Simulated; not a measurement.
# BP (F-43m): B_i (6-fold void), q = 0, part 2 of 2

How does the lattice of BP (F-43m) respond to B_i (6-fold void) at charge 0, and which states lie at the filling edge? The model is a cell of 54 host atoms with 1 B put in.

Plane-wave PAW DFT, r2SCAN; relaxation and single points of a defect supercell.

So far: The starting structure; Relaxation, r2SCAN.

### 3. Single point on the relaxed structure

Level of this step: plane-wave PAW DFT, r2SCAN; single point of a neutral defect supercell on the structure relaxed with r2SCAN.

This run also reports how far each state near the gap is spread, and the spin density at the nuclei.

The input, q0_M1.point/input.yaml:

```yaml
crystal:
  checkpoint: "../q0_M1.relax.run"
  host: checkpoint
basis:
  ecutwfc: 500
  xc_grid: 2
hamiltonian:
  xc: r2scan
kpoints:
  mp_grid: { grid: [2, 2, 2], shift: [0.5, 0.5, 0.5] }
magnetization:
  spin_polarized: true
  initial_magnetization: 1
  spin_locking: { lock_magnetization: hard }
scf:
  occupations: { method: fixed }
  max_iter: 100
output:
  forces: true
  eigenvalues: true
  charged_corrections:
    epsilon: 9.31
    static_epsilon: 9.42
    defect_position: [0.791667, 0.125, 0.291667]
  eigenstates: { localisation: true }
  populations: true
  efg: {}
checkpoint:
  read: "../q0_M1.relax.run"
  write: "../q0_M1.point.run"
  compress: false
  write_wavefunctions: false
  write_every: 100000
```

On the command line:

```bash
$ dft run input.yaml --threads 4 --pin off --max-ram 7536MiB --backend cpu --events-out ev --progress --plain --runs-dir out
```

Numbers of over 12 decimals in the logs are rounded to 6 here.

Output:

```text
[...]
crystal.checkpoint: the structure is that of <dir>, a `relax` run, at its step 7: its result, under r2scan at a charge of 0 e; 55 atoms read, 0 with a starting moment; crystal.structure_sha256 for this input is
[...]
Crystal: 55 atoms, lattice volume = 630.197 Å³
Basis set: ecut = 500 eV, 16049 PW (Γ), exchange–correlation on 144×144×144 points (8 copies of the dense FFT grid, shifted against one another)
Bands: 165, of which v1, the nominal top of the filled ones, is band 110 counted from 1 (109 counted from 0)
Symmetry: 1 space group operations
[...]
k-points: 4 of 8 (time reversal used)
[...]
Stability of the state it starts from, as read at its close in the collinear treatment: not read, because the mixer in use, unlike msr1, does not test its closes by its own steps (another_mixer); its run was given moments
Starting moments: Σ|m| = 1 μB on 55 of 55 sites; this step starts from the density that it was given
[...]
SCF iter   1: F=—  HF=-24900.359809 eV  |F-HF|=—  |Δ(HF+E_count)|=         —  Δρ=2.88e-7 (↑2.86e-7 ↓2.88e-7)  dr2=1.75e-9  dr2_τ=9.37e-12  dr2_m=1.09e-11  M=1.000 μB ∫|m|=1.124 μB  β_m=1.20  ethr=2.54e-12  ⟨swp⟩=3.5  Hψ=3098  notcnv=0
[...]
SCF iter   2: F=-24900.359809 eV  HF=-24900.359809 eV  |F-HF|=5.09e-10  |Δ(HF+E_count)|=  3.35e-10  Δρ=2.20e-7 (↑2.17e-7 ↓2.20e-7)  dr2=1.02e-9  dr2_τ=5.28e-12  dr2_m=1.73e-12  M=1.000 μB ∫|m|=1.124 μB  ethr=1.00e-12  ⟨swp⟩=2.0  Hψ=2228  notcnv=0
SCF 1 converged in 2 iterations: F = -24900.359809 eV  dr2 = 1.02e-9
[...]
this state was not tested for a lower state beside it, because the mixer in use, unlike msr1, does not test its closes by its own steps (another_mixer; see scf.mixing.algorithm and scf.lower_state_search)
SCF converged after 2 iterations
Magnetization: 1.0000 μB (110.0000 up, 109.0000 down)
Absolute magnetization: 1.1273 μB (∫|ρ↑−ρ↓|, with the PAW one-centre terms)
[...]
Per-site moments (μB) at R_I (Å): [(0.00341339, 0.796475), (0.0035289, 0.807828), (0.00578016, 0.765394), [... 52 left out ...]
Free energy (F): -24900.359809 eV
[...]
Internal energy: -24900.359809 eV  (E = F + TS)
E sigma→0 (E₀):  -24900.359809 eV
Fermi energy:    10.729932 (↑ 10.896452, ↓ 10.280842) eV
[...]
--- Forces (eV/Å), atoms counted from 1 ---
  atom   1  B      0.00000880    -0.00243767     0.00809739
  atom   2  P     -0.00519309     0.00331573    -0.00797184
  atom   3  B     -0.00196738     0.00527720     0.00449937
  [... 16 atoms left out ...]
  atom  20  P     -0.00440060     0.00905890    -0.00469186
  [... 17 atoms left out ...]
  atom  38  P     -0.00710693    -0.00410068    -0.00274077
  atom  39  B      0.00374060    -0.00099494     0.01158820
  [... 1 atom left out ...]
  atom  41  B     -0.00067003    -0.00123630     0.00660388
  atom  42  P      0.00139924     0.00358759    -0.01067164
  [... 2 atoms left out ...]
  atom  45  B      0.00920028    -0.00699468     0.00437877
  [... 4 atoms left out ...]
  atom  50  P      0.00917644    -0.00158656    -0.00516202
  [... 1 atom left out ...]
  atom  52  P     -0.00084574     0.00124351    -0.00641195
  [... 2 atoms left out ...]
  atom  55  B     -0.01434093    -0.00388014    -0.01274527
  max |Σ_I F_I| component: 5.68e-4 eV/Å
--- PAW observables at the nuclei: V_zz in 10²¹ V/m², potentials from the cell's mean, atoms counted from 1 ---
  [... 4 lines on atoms farther from the defect left out ...]
  atom   3  B  V_zz =    -0.555337   η = 0.4357   by run symmetry: allowed
            electrostatic potential = -325.370892 V   contact ρ = 484.747613 e/Å³   contact ρ_s (e/Å³): all electrons +0.118789, valence +0.107819
  [... 32 lines on atoms farther from the defect left out ...]
  atom  20  P  V_zz =    -4.608462   η = 0.0652   by run symmetry: allowed
[...]
atom  38  P  V_zz =    -4.445592   η = 0.0149   by run symmetry: allowed
[...]
atom  39  B  V_zz =    -0.526770   η = 0.3692   by run symmetry: allowed
[...]
atom  41  B  V_zz =    -0.089459   η = 0.5306   by run symmetry: allowed
[...]
atom  42  P  V_zz =    -0.286359   η = 0.7371   by run symmetry: allowed
[...]
atom  45  B  V_zz =    -0.558500   η = 0.4737   by run symmetry: allowed
[...]
atom  50  P  V_zz =    -4.576906   η = 0.0531   by run symmetry: allowed
[...]
atom  52  P  V_zz =    +0.344330   η = 0.5438   by run symmetry: allowed
[...]
atom  55  B  V_zz =    -2.931441   η = 0.0065   by run symmetry: allowed
[...]
--- Band table (eV; the first three rows and the last of 8) ---
[...]
[... further k-points left out ...]
--- Löwdin populations: 55 sites ---
  site symbol       q [e]    m [muB]
     0      B      3.7115     0.0075
     1      P      4.2376     0.0067
     2      B      3.5604     0.0123
  [... 16 atoms left out ...]
    19      P      4.0869     0.0411
  [... 17 atoms left out ...]
    37      P      4.0903     0.0457
    38      B      3.5597     0.0223
  [... 1 atom left out ...]
    40      B      3.7027     0.0061
    41      P      4.2323     0.0093
  [... 2 atoms left out ...]
    44      B      3.5593     0.0121
  [... 4 atoms left out ...]
    49      P      4.0876     0.0411
  [... 1 atom left out ...]
    51      P      4.2310     0.0079
  [... 2 atoms left out ...]
    54      B      3.5142     0.3008
  spilling = 0.009390 (of n_electrons = 219.000000)
```

It took 59 s on 4 threads of Arm Neoverse V1, shared host; peak memory 3 GiB.

States next to the filling edge at the first k-point, on the run's own zero (eigenstates.tsv). The participation number counts the atoms that a state is spread over, of 55; bands count from 0.

| spin | band | energy (eV) | occupation | participation | largest share on | share |
| --- | --- | --- | --- | --- | --- | --- |
| down | 103 | 8.107 | 1.00 | 53.5 | B11 | 0.03 |
| down | 104 | 8.132 | 1.00 | 52.0 | B35 | 0.03 |
| down | 105 | 8.325 | 1.00 | 53.8 | B41 | 0.02 |
| down | 106 | 9.032 | 1.00 | 53.6 | B35 | 0.03 |
| down | 107 | 9.114 | 1.00 | 53.7 | B31 | 0.02 |
| down | 108 | 9.630 | 1.00 | 9.6 | B55 | 0.30 |
| down | 109 | 10.563 | 0.00 | 22.6 | B55 | 0.13 |
| down | 110 | 11.008 | 0.00 | 47.1 | P38 | 0.06 |
| down | 111 | 11.021 | 0.00 | 42.5 | P50 | 0.05 |
| down | 112 | 11.355 | 0.00 | 52.3 | B33 | 0.03 |
| down | 113 | 11.473 | 0.00 | 49.8 | P50 | 0.03 |
| up | 104 | 8.111 | 1.00 | 51.8 | B25 | 0.03 |
| up | 105 | 8.305 | 1.00 | 53.6 | B41 | 0.02 |
| up | 106 | 8.982 | 1.00 | 48.0 | B55 | 0.06 |
| up | 107 | 9.097 | 1.00 | 53.5 | B31 | 0.02 |
| up | 108 | 9.325 | 1.00 | 10.7 | B55 | 0.28 |
| up | 109 | 10.260 | 1.00 | 19.4 | B55 | 0.15 |
| up | 110 | 10.947 | 0.00 | 39.0 | P20 | 0.06 |
| up | 111 | 10.969 | 0.00 | 45.7 | P38 | 0.06 |
| up | 112 | 11.325 | 0.00 | 52.3 | B33 | 0.03 |
| up | 113 | 11.449 | 0.00 | 49.6 | P26 | 0.03 |
| up | 114 | 11.548 | 0.00 | 50.2 | P12 | 0.03 |

Valence electrons by atom (Löwdin), nearest atoms first, with the excess over far atoms of the same element, which can also hold differences between inequivalent host sites (the log counts sites from 0):

| atom | distance from the centre (Å) | electrons | excess |
| --- | --- | --- | --- |
| B55 | 0.04 | 3.514 | -0.176 |
| B3 | 1.86 | 3.560 | -0.130 |
| B39 | 1.86 | 3.560 | -0.130 |
| B45 | 1.86 | 3.559 | -0.131 |
| P38 | 1.93 | 4.090 | -0.147 |
| P50 | 1.94 | 4.088 | -0.150 |
| P20 | 1.94 | 4.087 | -0.151 |
| P42 | 2.94 | 4.232 | -0.005 |

The largest moments in the atoms' spheres: B55 0.15, P38 0.03, B9 0.02, P50 0.02, P20 0.02, P14 0.02 μB.

Isotropic hyperfine couplings from the contact spin densities (Fermi contact term with core polarisation, no dipolar part), the largest:

| atom | isotope | distance from the centre (Å) | contact spin density (e/Å³) | A (MHz) |
| --- | --- | --- | --- | --- |
| B55 | 11B | 0.04 | 2.94 | 624.0 |
| P38 | 31P | 1.93 | 1.31 | 350.4 |
| P20 | 31P | 1.94 | 1.16 | 312.4 |
| P50 | 31P | 1.94 | 1.16 | 312.3 |
| P14 | 31P | 3.71 | 0.840 | 225.4 |
| P26 | 31P | 3.72 | 0.829 | 222.5 |
| P32 | 31P | 3.72 | 0.729 | 195.6 |
| P40 | 31P | 4.36 | 0.208 | 55.9 |
| B39 | 11B | 1.86 | 0.201 | 42.8 |
| P46 | 31P | 4.36 | 0.155 | 41.5 |

From the caveats of place-levels on the r2SCAN run of this state at a 2×2×2 shifted mesh, each cut to its opening words:

- charge 0 (1 μB): its alignment with the host at atomic sites is doubtful: the mean over the far sites moves by -0.0509 eV from their farther parts to their nearer, more than [...]
- charge 0 (1 μB): flagged: stability check not made

### 4. Outcome

```json
{"charge": "0", "total moment": "1.00 μB, locked in the input", "energy gained in the first finished relaxation of this state as set up": "1.80 eV, from the start as set up", "largest displacement from the places given at the start": "0.09 Å", "neighbours of B55": "B 1.85, B 1.85, B 1.86, P 1.94, P 1.95, P 1.95 Å", "states at the filling edge": "highest filled above lowest empty"}
```

What this shows: At charge 0 the cell relaxes by 1.80 eV from its start (a figure that depends in part on that start) in its first finished relaxation; after the last one (r2SCAN) atoms stand up to 0.09 Å from the places given at the start. place-levels (r2SCAN) holds charge 0 at 1 μB, and puts (+1/0) at 1.01 eV above the valence top, with a gap of 1.41 eV. The energy fell by 1.801 eV from the randomly displaced start; against the sites as typed, P20 ends farthest off, by 0.09 Å, once the mean shift is taken out. Under r2SCAN at a 2×2×2 shifted mesh, the highest filled level lies above the lowest empty one, over k-points or spin channels, which fixed occupations don't describe. Keep in mind: r2SCAN makes the gap too small and tends to spread out bound carriers.

[Logs are printed without paths, hosts, clocks, repeated set-up lines and the standing remarks that a program may print on its own settings, such as how far it seeks lower states.]

[Hosts, paths, dates, database ids (printed as entryN), source tags and the programs' standing remarks are cut or masked in the printed files.]

[A defect's name tells the site on which it was built; relaxed atoms can leave that site.]

[For some hosts the program warned that the k-mesh of the response run may be too coarse for force constants and the static dielectric constant; such warnings are not shown here.]
